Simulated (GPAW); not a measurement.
# Near-edge structure at the Zn K edge of TiZnO3 (R-3), part 2 of 2

What does one-electron theory with a core hole give for the Zn K edge of TiZnO3 (R-3)?

GPAW 26.7.0; X-ray absorption from dipole matrix elements to empty bands, plane-wave PAW LDA.

So far. Step 5 (Spectrum with FCH, Zn atom 1): The hole costs E(hole) − E(ground) = 9664.95 eV, and the lowest empty level of the hole cell on the spectrum's mesh lies at 7.23 eV, which puts the zero at 9672.18 eV. One term is added: -30.82 eV, since the hole is spin-paired here and a spin-polarised one costs that much less in the free atom (computed apart). The photon energy is then 9641.36 eV. The tabulated edge of the element is 9659 eV.

### 8. Spectrum with FCH, Zn atom 1

Another set-up is tried: k mesh of the field to 1×1×1.

Input file xas.py:

```python
import numpy as np
from ase import Atoms
from ase.parallel import parprint, paropen
from gpaw import GPAW, PW, FermiDirac, Mixer, MixerDif, setup_paths
from gpaw.test import gen
setup_paths.insert(0, '.')
gen('Zn', name='fch1s', xcname='LDA', corehole=(1, 0, 1), write_xml=True)
from gpaw.mpi import world
world.barrier()

atoms = Atoms('Zn2Ti2O6',
    cell=[[-5.12920026, 0, 0],
     [2.56460013, -4.44201773, 0],
     [2.56460013, 1.48067258, 4.69462364]],
    scaled_positions=[[0.721352, 0.360676, 0.082028],
     [0.278648, 0.639324, 0.917972],
     [0.291204, 0.145602, 0.436806],
     [0.708796, 0.854398, 0.563194],
     [0.487272, 0.0505, 0.263732],
     [0.82696, 0.77646, 0.263732],
     [0.213232, 0.436772, 0.263732],
     [0.17304, 0.22354, 0.736268],
     [0.512728, 0.9495, 0.736268],
     [0.786768, 0.563228, 0.736268]],
    pbc=True)
atoms.calc = calc = GPAW(legacy_gpaw=True, mode=PW(500, force_complex_dtype=True), xc='LDA', setups={0: 'fch1s'},
    kpts={'size': (1, 1, 1), 'gamma': True}, occupations=FermiDirac(0.02),
    charge=0, mixer=Mixer(0.1, 5, 50), maxiter=150,
    convergence={'density': 0.0001, 'eigenstates': 1e-6}, txt='scf.txt')
energy = atoms.get_potential_energy() + calc.get_reference_energy()
ef = calc.get_fermi_level()
out = dict(energy=energy, fermi=ef, forces=atoms.get_forces().tolist())
parprint(f'all-electron energy {energy:.4f} eV, Fermi level {ef:.4f} eV')
ev = np.array([[calc.get_eigenvalues(k, s) for k in range(len(calc.get_ibz_k_points()))] for s in range(calc.get_number_of_spins())])
out['homo'], out['lumo'], out['counts'] = ev[ev < ef].max(), ev[ev > ef].min(), sorted(set((ev < ef).sum((0, 2)).tolist()))
out['filled'] = (ev[:, 0] < ef).sum(1).tolist()

from ase.units import Ha
from gpaw.xas import dipole_matrix_elements
nb = int(calc.get_number_of_electrons() / 2) + 77
top, nb = nb, nb + 8 + nb // 12
nscf = calc.fixed_density(kpts={'size': (3, 3, 3), 'gamma': True}, nbands=nb,
    convergence={'bands': top, 'eigenstates': 5e-3}, maxiter=60, txt='nscf.txt')
cell = atoms.cell.array
ops = [cell.T @ U.T @ np.linalg.inv(cell.T) for U in nscf.wfs.kd.symmetry.op_scc]
filled = [42]  # bands filled in the ground state, by spin
E = np.arange(-6, 34, 0.1)
fwhm = np.interp(E, [4, 25], [1.67, 3.5])
Y, X, zero, highest = 0, 0, 1e9, 1e9
for spin in range(nscf.get_number_of_spins()):
    wfs = nscf.wfs
    mine = wfs.bd.get_slice()  # this rank's bands
    A = dipole_matrix_elements(wfs.setups[0])
    eps = np.zeros((wfs.kd.nibzkpts, nb))
    d = np.zeros((3, A.shape[1], wfs.kd.nibzkpts, nb), complex)
    for kpt in wfs.kpt_u:
        if kpt.s == spin and 0 in kpt.P_ani:
            eps[kpt.k, mine] = kpt.eps_n * Ha
            d[:, :, kpt.k, mine] = (kpt.weight * wfs.nspins / 2) ** 0.5 * np.inner(A, kpt.P_ani[0])
    world.sum(eps)
    world.sum(d)
    T = np.einsum('amkn,bmkn->abkn', d, d.conj()).real
    T = sum(np.einsum('ai,ijkn,bj->abkn', R, T, R) for R in ops) / len(ops)
    empty = np.ones_like(eps, bool) & (np.arange(nb) >= filled[spin])
    zero, highest = min(zero, eps[empty].min()), min(highest, eps[:, top - 1].min())
    lines = [(eps, T, empty)] if spin == 0 else lines + [(eps, T, empty)]
for eps, T, empty in lines:
    f = np.einsum('aakn->akn', T).reshape(3, -1)
    x = eps.ravel() - zero
    w = np.interp(x, E, fwhm) / 2.35482
    g = np.exp(-0.5 * ((E[:, None] - x) / w) ** 2) / (w * (2 * np.pi) ** 0.5)
    Y = Y + (f * empty.ravel()) @ g.T
    X = X + (f * ~empty.ravel()) @ g.T
out.update(E=E.round(2).tolist(), xas=Y.tolist(), xes=X.tolist(), zero=zero, valid=highest - zero, nk=len(eps), nb=nb)
for i in range(0, len(E), 10):
    parprint(f'{E[i]:7.2f}', *(f'{v:10.3e}' for v in Y[:, i]))
import json
with paropen('out.json', 'w') as f:
    json.dump(out, f)
```

Run with:

```bash
$ OMP_NUM_THREADS=1 mpirun -n 4 gpaw python xas.py
```

It took 22 s on 4 MPI ranks of Intel Xeon 6975P-C (Granite Rapids), shared host; peak memory 0.3 GiB.

The run finished. A setting was moved off its sound value on purpose, so it serves as a test and not as the result.

The fault put into the input: the field is made at the zone centre alone.

This run also has another mesh (3×3×3 against 5×5×5), so the 5 % r.m.s. difference can't be laid on the changed setting alone. The highest intensity below 24 eV goes from 6.8 eV (3.02) to 6.6 eV (3.02).

| E (eV) | first run | this run |
| --- | --- | --- |
| -2.0 | 0.00 | 0.00 |
| -0.5 | 0.04 | 0.05 |
| 1.0 | 0.21 | 0.21 |
| 2.5 | 0.23 | 0.25 |
| 4.0 | 0.30 | 0.35 |
| 5.5 | 1.55 | 1.75 |
| 7.0 | 2.99 | 2.93 |
| 8.5 | 1.77 | 1.72 |
| 10.0 | 1.25 | 1.16 |
| 11.5 | 1.08 | 1.12 |
| 13.0 | 1.07 | 1.04 |
| 14.5 | 0.88 | 0.85 |
| 16.0 | 0.67 | 0.69 |
| 17.5 | 0.57 | 0.58 |
| 19.0 | 0.57 | 0.53 |
| 20.5 | 0.57 | 0.57 |
| 22.0 | 0.56 | 0.59 |
| 23.5 | 0.52 | 0.52 |
| 25.0 | 0.51 | 0.50 |
| 26.5 | 0.58 | 0.57 |
| 28.0 | 0.60 | 0.60 |
| 29.5 | 0.58 | 0.57 |
| 31.0 | 0.60 | 0.61 |

### 9. What the core hole does

Both curves are counted from their own zero, so only the shift of weight within the empty states shows.

| E (eV) | no hole | FCH |
| --- | --- | --- |
| -2.0 | 0.00 | 0.00 |
| -1.0 | 0.01 | 0.01 |
| 0.0 | 0.09 | 0.10 |
| 1.0 | 0.14 | 0.21 |
| 2.0 | 0.11 | 0.18 |
| 3.0 | 0.16 | 0.29 |
| 4.0 | 0.11 | 0.30 |
| 5.0 | 0.23 | 0.86 |
| 6.0 | 0.79 | 2.33 |
| 7.0 | 1.42 | 2.99 |
| 8.0 | 1.84 | 2.13 |
| 9.0 | 2.08 | 1.59 |
| 10.0 | 1.90 | 1.25 |
| 11.0 | 1.45 | 1.05 |
| 12.0 | 1.44 | 1.12 |
| 13.0 | 1.51 | 1.07 |
| 14.0 | 1.45 | 0.95 |
| 15.0 | 1.31 | 0.81 |
| 16.0 | 1.08 | 0.67 |
| 17.0 | 0.88 | 0.59 |
| 18.0 | 0.79 | 0.57 |
| 19.0 | 0.76 | 0.57 |
| 20.0 | 0.74 | 0.57 |
| 21.0 | 0.72 | 0.57 |
| 22.0 | 0.68 | 0.56 |
| 23.0 | 0.63 | 0.53 |
| 24.0 | 0.60 | 0.51 |
| 25.0 | 0.61 | 0.51 |
| 26.0 | 0.66 | 0.56 |
| 27.0 | 0.72 | 0.60 |
| 28.0 | 0.74 | 0.60 |
| 29.0 | 0.72 | 0.58 |
| 30.0 | 0.69 | 0.58 |
| 31.0 | 0.69 | 0.60 |
| 32.0 | 0.73 | 0.66 |

With each curve scaled to its own mean, the area from −2 to 6 eV with the hole is 3.0 against 1.2, and the centre of weight from −1 to 20 eV moves by -1.7 eV: the hole pulls the absorber's empty states down.

### 10. Outcome

```yaml
absorber_and_edge: Zn K, atom 1 of the ground-state input (counted from 1)
surroundings: 3 O at 2.05 Å and 3 O at 2.26 Å (distorted octahedral, site symmetry 3)
highest_intensity_below_24_ev: 6.8 eV above the zero, height 3.02
photon_energy_of_the_zero_with_the_added_terms: 9641.4 eV (raw 9672.2 eV; LDA puts this hole about 19 eV below PBE, itself good to a few eV)
```

**Reading.** The Zn K edge of atom 1, with 3 O at 2.05 Å and 3 O at 2.26 Å (distorted octahedral, site symmetry 3), has its highest intensity of the first 24 eV at 6.8 eV above the zero, near 9648 eV in photon energy (LDA puts this hole about 19 eV below PBE, itself good to a few eV), 3.0 times the mean level of the first 20 eV (Gaussian full width 1.67 eV up to 4 eV, rising linearly to 3.5 eV at 25 eV). With each curve scaled to its own mean, the area from −2 to 6 eV with the hole is 3.0 against 1.2, and the centre of weight from −1 to 20 eV moves by -1.7 eV: the hole pulls the absorber's empty states down. The neutral-cell energy lies +0.2 eV from the charged-cell zero, a gap made of the charged-cell error and of where the added electron settles. At the Zn K edge of atom 1 polarisation matters most near 5.6 eV, where the curves differ by 1.7 on this scale. The script folds with a Gaussian, whereas the core hole's own line is a Lorentzian, so the onset is too steep and the first peak too high. The holes are only 5.1 Å apart, so the shape is probably not converged with cell size; no larger cell was run here. The mesh is coarse (0.33 Å⁻¹ between points), so small maxima may be mesh ripples. The structure is a computed Materials Project entry and may be a hypothetical form.

[Logs are printed without paths, hosts, clocks, repeated set-up lines and the standing remarks that a program may print on its own settings, such as how far it seeks lower states.]

[Hosts, paths, dates, database ids (printed as entryN), source tags and the programs' standing remarks are cut or masked in the printed files.]

[Lists of maxima count a maximum above −3 eV only where it reaches 4 % of the highest in the window and stands out from its surroundings by 2 % of it (1.5 % where it reaches 55 %); shoulders and weaker maxima are passed over, and of the rest the first, up to two pre-edge ones and the few strongest are named.]
